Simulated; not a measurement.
## LiMgBN2 (I-4m2): G0W0 under other settings

A base run on LiMgBN2 (I-4m2), then changed inputs.

Method: G0W0 on PBE, plane waves, PAW; PAW set soft_1.

## 1. The structure

The structure is tetragonal, space group I-4m2 (No. 119). Conventional cell: a = 3.819 Å, b = 3.819 Å, c = 8.887 Å, α = 90.00°, β = 90.00°, γ = 90.00°. Nearest to Li lie 4 N at 2.10 Å. Nearest to Mg lie 4 N at 2.10 Å. Nearest to B lie 2 N at 1.34 Å. Nearest to N lie 1 B at 1.34 Å and 2 Li at 2.10 Å and 2 Mg at 2.10 Å. Farther neighbours and most contacts between anions are not listed.

Structure file:

```
Li Mg B N
1.0
    -1.90966    1.90966    4.44352
     1.90966   -1.90966    4.44352
     1.90966    1.90966   -4.44352
Li Mg B N
1 1 1 2
Cartesian
  1.9097 0.0000 2.2218
  0.0000 1.9097 2.2218
  0.0000 0.0000 4.4435
  0.0000 0.0000 5.7878
  0.0000 0.0000 3.0992
```

The cell and positions are those that the Materials Project relaxed with its own functionals (PBE, PBE+U or r2SCAN), kept fixed.

## 2. The base run: 6×6×6 mesh, 238 empty bands, screening to 138 eV, PAW set soft_1 files

Now the one-shot GW correction: screening in the RPA, then the self-energy of the levels asked for. This step takes PAW set soft_1 files.

Contents of input.yaml:

```yaml
crystal:
  lattice:
    - [-1.909656, 1.909656, 4.443522]
    - [1.909656, -1.909656, 4.443522]
    - [1.909656, 1.909656, -4.443522]
  atoms:
    - { symbol: Li, position: [0.25, 0.75, 0.5] }
    - { symbol: Mg, position: [0.75, 0.25, 0.5] }
    - { symbol: B, position: [0.5, 0.5, 0.0] }
    - { symbol: "N", position: [0.6512635, 0.6512635, 0.0] }
    - { symbol: "N", position: [0.3487365, 0.3487365, 0.0] }
kpoints:
  mp_grid: { grid: [6, 6, 6] }
hamiltonian:
  xc: pbe
  pseudopotentials: { kind: paw, paw: { folder: soft_1 } }
scf:
  occupations: { method: fixed }
gw:
  n_empty_bands: 238
  ecut_chi: 138
  qp_bands: [v2, c2]
  qp_kpoints: band_edges
  screening: { model: contour_deformation }
```

The run is started by

```sh
$ dft run input.yaml --threads 3 --pin off --max-ram 92160MiB --backend cuda --events-out ev --progress --plain --runs-dir out --devices 1 --max-vram 13GiB
```

Numbers of over 12 decimals in the logs are rounded to 6 here.

Output:

```text
GPUs: using 1 of 1 available (devices: 1).
Engine: dft, x86_64-unknown-linux-gnu
Pseudopotentials: kind: paw
Pseudopotential: Li, paw, valence charge 3, recommended cutoff 420 eV (normal), soft_1/Li.paw
Pseudopotential: Mg, paw, valence charge 10, recommended cutoff 420 eV (normal), soft_1/Mg.paw
Pseudopotential: B, paw, valence charge 3, recommended cutoff 420 eV (normal), soft_1/B.paw
Pseudopotential: N, paw, valence charge 5, recommended cutoff 420 eV (normal), soft_1/N.paw
Functional definition: PBE
  parameter kappa = 0.804
  parameter beta = 0.066725
  exchange = pbe_x(kappa = kappa, mu = beta*pi^2/3)
  correlation = pbe_c(beta = beta)
device memory: the entry about to start is reckoned to put 0.8 GiB on a device that reports 21.7 GiB free (of which the cap on the GPU budget leaves the run 13.0 GiB)
GPU FFT provider: cuFFT
GPU libraries: cuBLAS 13.8.2, cuFFT 12.4.0, cuSOLVER 12.3.4
Crystal: 5 atoms, lattice volume = 64.818 Å³
Basis set: ecut = 420 eV, 1283 PW (Γ)
Bands: 18, of which v1, the nominal top of the filled ones, is band 13 counted from 1 (12 counted from 0)
Symmetry: 8 space group operations
Space group: I-4m2 (ITA 119), of the structure as read, at distance tolerance 4.0e-5 Å
k-points: 30 of 216 (time reversal used)
Non-local potential: Li, projectors of the file, l = 0: 3, l = 1: 2, l = 2: 1
Non-local potential: Mg, projectors of the file, l = 0: 3, l = 1: 2, l = 2: 1
Non-local potential: B, projectors of the file, l = 0: 2, l = 1: 2, l = 2: 1
Non-local potential: N, projectors of the file, l = 0: 2, l = 1: 2, l = 2: 1
PAW form: soft (Blöchl's): semilocal exchange-correlation on the pseudo side does not see the compensation charge
PAW one-centre angular grid: Li, 110 points (default); XC on 96 Gauss nodes
PAW one-centre angular grid: Mg, 110 points (default); XC on 64 Gauss nodes
PAW one-centre angular grid: B, 110 points (default); XC on 64 Gauss nodes
PAW one-centre angular grid: N, 110 points (default); XC on 64 Gauss nodes
Initial density: superposition of atomic densities (chi_scale 0.1, normalization cell, long waves kept (reshape's long-wave potential 0.02 eV rms))
Initial wavefunctions: pseudopotential atomic-orbital guess
GPU buffer pool allocated for 46656 grid points (all kernels)
GPU transforms: local potential and band sums: pruned to the plane-wave sphere, on 36×36×36
Functional: x = pbe(κ = 0.804, μ = 0.219515), c = pbe(β = 0.066725)
SCF iter   1: F=—  HF=-3059.828881 eV  |F-HF|=—  |Δ(HF+E_count)|=         —  Δρ=1.03e-1  dr2=9.26e0  ethr=3.10e-3  ⟨swp⟩=5.0  Hψ=2573  notcnv=0  defer=78
preconditioner: auto → none  [insulator: Δε(μ)=4.483 eV  Ē_g=13.483 eV  n_scr=14 (ndim 8)  ℏωp=18.4 eV  f_vac=0.001  ε∞_Penn≈2.9]
[...]
E_xc         = -187.443784
  E_vxc        = -235.019270  (∫ρ·V_xc dr)
  E_paw        = -659.439170  (= ΣΔE_a)
  E_vpaw       = -103.759028  (= ΣTr[D̂ρ^β])
  E_aug_tail   = 0.001976  (compensation charges beyond the density's cutoff)
  E_ewald      = -1115.590766
  E_smearing   = -0.000000  (= −TS)
  E_closure    = 0.000000  (closes the sum)
  Σ components = -3057.063799   (vs F -3057.063799, Δ=0.00e0)
--- Band table (eV; the first three rows and the last of 30) ---
  k-point 0: bands = [... 9 lower, 0.9908, 0.9908, 1.7554, 1.7554, 5.7089, 9.1876, 10.9443, 10.9443, ... 1 higher]
  k-point 1: bands = [... 9 lower, 0.4655, 0.7740, 1.6012, 2.1540, 6.8010, 9.9038, 10.1587, 10.3284, ... 1 higher]
  k-point 2: bands = [... 9 lower, -0.1039, 0.3499, 1.3196, 2.5437, 7.9205, 9.7445, 9.8625, 11.3534, ... 1 higher]
  k-point 29: bands = [... 9 lower, 0.2024, 0.2024, 3.1055, 3.1055, 6.6501, 9.4436, 9.6607, 9.6607, ... 1 higher]
--- G₀W₀: contour deformation, 6 samples at zero and on the imaginary axis and 3 off it, 216 q-points, 238 empty bands' worth ---
  eigenvalues of the whole cell's RPA ε∞ on this k-mesh (on a slab, of 1 + 4πα/V) = 2.6233, 2.6233, 3.5192; static W/v taken at q = 0 is 0.350559
  bands read: the sum over 251 bands ends inside a degenerate multiplet in 2 slots, whose members it reads at an even weight; the widest, k=15: bands 251 to 252 (counted from 1) at 1/2 each
  gw.qp_kpoints: band_edges: 16 of 30 stored k-points solved, in 2 passes; an edge of the gap read off the rows below is read off those points alone
    valence top: of the k-points left out ik 6 came nearest to being solved in a further pass, in band 13 (counted from 1, as in the quasiparticle table): it holds the edge there only if its correction is more favourable than any solved in that band by at least 0.525 eV; those differ by 0.187 eV
    conduction bottom: of the k-points left out ik 17 came nearest to being solved in a further pass, in band 14 (counted from 1, as in the quasiparticle table): it holds the edge there only if its correction is more favourable than any solved in that band by at least 0.836 eV; those differ by 0.554 eV
    ik  band        ε_KS         Σx   Σc(E_QP)       V_xc       Z   E_QP_lin       E_QP  E_QP is
     0    12      1.7554   -19.7874     2.9266   -15.5065  0.7663     0.3723     0.4011  root
     0    13      1.7554   -19.7874     2.9266   -15.5065  0.7663     0.3723     0.4011  root
     0    14      5.7089    -5.3691    -3.1963    -9.0578  0.8379     6.2034     6.2014  root
     0    15      9.1876    -3.8039    -3.7041    -8.1449  0.8325     9.8289     9.8246  root
     3    12      1.1916   -19.4307     3.0906   -14.8750  0.7621    -0.3126    -0.2735  root
     3    13      2.6652   -20.1006     2.6273   -16.2033  0.7751     1.3745     1.3953  root
     3    14      8.2104    -3.3284    -3.3933    -7.0668  0.8394     8.5566     8.5554  root
     3    15      8.7533    -6.5553    -3.9763   -11.6790  0.8105     9.9149     9.9007  root
[...]
29    12      3.1055   -20.6970     2.5354   -16.9939  0.7750     1.9217     1.9378  root
    29    13      3.1055   -20.6970     2.5354   -16.9939  0.7750     1.9217     1.9378  root
    29    14      6.6501    -5.0798    -3.1988    -8.7629  0.8358     7.1364     7.1343  root
    29    15      9.4436    -6.3606    -3.8649   -11.0508  0.8164    10.2771    10.2689  root
[key lines of the parts left out:]
SCF converged after 8 iterations
Free energy (F): -3057.063799 eV
Fermi energy:    3.105453 eV
```

Run time: 1.7 min. Hardware: 1 × NVIDIA H100 80GB HBM3 (shared by 6 runs) with 3 threads of AMD EPYC 7R13 (Zen 3), shared host; peak memory 1.6 GiB.

Numbers from this step:

```yaml
bands_summed: 251
rpa_eps_infinity_on_this_mesh_eigenvalues: 2.623, 2.623, 3.519
plane_waves_in_the_screening_matrix: 237
q_points_in_the_mesh: 216
g0w0_gap_on_the_mesh: 4.264 eV
k_of_the_valence_top: -0.5, -0.5, -0.5
k_of_the_conduction_bottom: 0, 0, 0
starting_gap_on_the_mesh: 2.603 eV
z_at_the_valence_top: 0.7750
z_at_the_conduction_bottom: 0.8379
least_direct_g0w0_gap_on_the_computed_points: 5.196 eV
```

The gap on the mesh goes from 2.60 eV to 4.26 eV, a correction of +1.66 eV. Between the two edge states, bare exchange in place of the xc potential would open the gap by 7.39 eV, and correlation takes back 5.73 eV.

## 3. Variant: all filled levels at the zone centre

Edit input.yaml of step 2 so:

```diff
@@ -19,6 +19,6 @@
 gw:
-  n_empty_bands: 238
-  ecut_chi: 138
-  qp_bands: [v2, c2]
-  qp_kpoints: band_edges
+  n_empty_bands: 147
+  ecut_chi: 100
+  qp_bands: [lowest, c2]
+  qp_kpoints: [[0, 0, 0]]
   screening: { model: contour_deformation }
```

Output:

```text
GPUs: using 1 of 1 available (devices: 1).
[...]
GPU FFT provider: cuFFT
GPU libraries: cuBLAS 13.8.2, cuFFT 12.4.0, cuSOLVER 12.3.4
Crystal: 5 atoms, lattice volume = 64.818 Å³
Basis set: ecut = 420 eV, 1283 PW (Γ)
Bands: 18, of which v1, the nominal top of the filled ones, is band 13 counted from 1 (12 counted from 0)
Symmetry: 8 space group operations
[...]
k-points: 30 of 216 (time reversal used)
[...]
GPU buffer pool allocated for 46656 grid points (all kernels)
[...]
SCF iter   1: F=—  HF=-3059.828881 eV  |F-HF|=—  |Δ(HF+E_count)|=         —  Δρ=1.03e-1  dr2=9.26e0  ethr=3.10e-3  ⟨swp⟩=5.0  Hψ=2573  notcnv=0  defer=78
[...]
SCF iter   8: F=-3057.063799 eV  HF=-3057.063798 eV  |F-HF|=3.36e-9  |Δ(HF+E_count)|=   5.73e-7  Δρ=2.57e-6  dr2=3.51e-9  ethr=3.85e-10  ⟨swp⟩=9.6  Hψ=2369  notcnv=0
SCF 1 converged in 8 iterations: F = -3057.063799 eV  dr2 = 3.51e-9
[...]
NSCF: frozen V_eff on 30 k-points, pencils in batches of 32, up to order 72
[...]
NSCF: frozen V_eff on 30 k-points
G₀W₀ screening: q 1/30
[... further progress lines ...]
[...]
SCF converged after 8 iterations
Free energy (F): -3057.063799 eV
[...]
Internal energy: -3057.063799 eV  (E = F + TS)
E sigma→0 (E₀):  -3057.063799 eV
Fermi energy:    3.105453 eV
[...]
--- Band table (eV; the first three rows and the last of 30) ---
  k-point 0: bands = [... 9 lower, 0.9908, 0.9908, 1.7554, 1.7554, 5.7089, 9.1876, 10.9443, 10.9443, ... 1 higher]
  k-point 1: bands = [... 9 lower, 0.4655, 0.7740, 1.6012, 2.1540, 6.8010, 9.9038, 10.1587, 10.3284, ... 1 higher]
  k-point 2: bands = [... 9 lower, -0.1039, 0.3499, 1.3196, 2.5437, 7.9205, 9.7445, 9.8625, 11.3534, ... 1 higher]
  k-point 29: bands = [... 9 lower, 0.2024, 0.2024, 3.1055, 3.1055, 6.6501, 9.4436, 9.6607, 9.6607, ... 1 higher]
[...]
`?` marks the rows in doubt; gw_qp.tsv's column doubts and the gw_qp event give each row's grounds
[...]
0     1    -70.3907   -61.1669    12.7442   -38.4096  0.7768   -82.9289   -80.4038  root ?
     0     2    -40.4506   -44.6676     8.4949   -28.9134  0.7955   -49.0801   -47.7100  root ?
     0     3    -37.2052   -52.6699     9.1340   -37.1912  0.7875   -44.6033   -43.5499  root ?
     0     4    -37.1209   -52.7625     9.2154   -37.2228  0.7862   -44.4993   -43.4452  root ?
     0     5    -37.1209   -52.7625     9.2154   -37.2228  0.7862   -44.4993   -43.4452  root ?
     0     6    -11.2347   -27.6151     8.2299   -17.7953  0.7336   -12.6976   -12.8246  root ?
     0     7    -10.2107   -28.4131     7.8000   -19.0280  1.1217   -12.2396   -11.7959  root ?
     0     8     -1.6554   -21.7863     4.4574   -15.8832  0.7351    -3.1472    -3.1010  root
     0     9      0.5973   -22.7609     3.9880   -17.6270  0.7620    -0.5686    -0.5485  root
     0    10      0.9908   -19.6953     3.1477   -15.3471  0.7611    -0.2351    -0.2097  root
     0    11      0.9908   -19.6953     3.1477   -15.3471  0.7611    -0.2351    -0.2097  root
     0    12      1.7554   -19.7874     3.0622   -15.5065  0.7684     0.5139     0.5367  root
     0    13      1.7554   -19.7874     3.0622   -15.5065  0.7684     0.5139     0.5367  root
     0    14      5.7089    -5.3691    -3.1539    -9.0578  0.8388     6.2462     6.2438  root
     0    15      9.1876    -3.8039    -3.6717    -8.1449  0.8326     9.8619     9.8570  root
```

Wall time 36 s (1 × NVIDIA H100 80GB HBM3 (shared by 6 runs) with 3 threads); peak memory 1.2 GiB; 66 s of CPU time.

Absolute levels on the run's own zero. QP, by row:

```
k index  band  KS (eV)  Sigma_x (eV)  Sigma_c (eV)  Vxc (eV)       Z  QP linearised (eV)  QP (eV)  source                                                doubts
      0     1   -70.39        -61.17         12.74    -38.41  0.7768              -82.93    -80.4    root                          energies_apart,sigma_c_rises
      0     2   -40.45        -44.67         8.495    -28.91  0.7955              -49.08   -47.71    root                                        energies_apart
      0     3   -37.21        -52.67         9.134    -37.19  0.7875               -44.6   -43.55    root                                        energies_apart
      0     4   -37.12        -52.76         9.215    -37.22  0.7862               -44.5   -43.45    root                                        energies_apart
      0     5   -37.12        -52.76         9.215    -37.22  0.7862               -44.5   -43.45    root                                        energies_apart
      0     6   -11.23        -27.62          8.23     -17.8  0.7336               -12.7   -12.82    root                                        energies_apart
      0     7   -10.21        -28.41           7.8    -19.03   1.122              -12.24    -11.8    root  z_outside_unit_interval,energies_apart,sigma_c_rises
      0     8   -1.655        -21.79         4.457    -15.88  0.7351              -3.147   -3.101    root                                                      
      0     9   0.5973        -22.76         3.988    -17.63   0.762             -0.5686  -0.5485    root                                                      
      0    10   0.9908         -19.7         3.148    -15.35  0.7611             -0.2351  -0.2097    root                                                      
      0    11   0.9908         -19.7         3.148    -15.35  0.7611             -0.2351  -0.2097    root                                                      
      0    12    1.755        -19.79         3.062    -15.51  0.7684              0.5139   0.5367    root                                                      
      0    13    1.755        -19.79         3.062    -15.51  0.7684              0.5139   0.5367    root                                                      
      0    14    5.709        -5.369        -3.154    -9.058  0.8388               6.246    6.244    root                                                      
      0    15    9.188        -3.804        -3.672    -8.145  0.8326               9.862    9.857    root
```

Against the base:

```
              setting        base       variant
          empty bands         238           147
screening cutoff (eV)         138           100
         levels asked    v2 to c2  lowest to c2
         points asked  band edges   [[0, 0, 0]]
```

## 4. Results

| Item | Value |
| --- | --- |
| base | 4.26 eV, 1.7 min |
| all filled levels at the zone centre | direct gap at the listed points 5.71 eV, 36 s |

**Reading.** All filled levels at the zone centre: only the listed points were computed; the least direct gap there is 5.71 eV, with empty bands, screening cutoff, levels asked and points asked changed against the base. All runs here use a coarse mesh and modest cutoffs; they test settings and are not final values.

[Paths, hosts, dates, memory and timing lines, banners, echoed tables and standing remarks are left out of the program output.]

[Logs are printed without paths, hosts, clocks, repeated set-up lines and the standing remarks that a program may print on its own settings, such as how far it seeks lower states.]

[Runs of the session that timed out or met a known fault of the program may be left out.]

[Cells called generated may have been cut or substituted from an entry of the Crystallography Open Database or the Materials Project.]

[Hosts, paths, dates, database ids (printed as entryN), source tags and the programs' standing remarks are cut or masked in the printed files.]
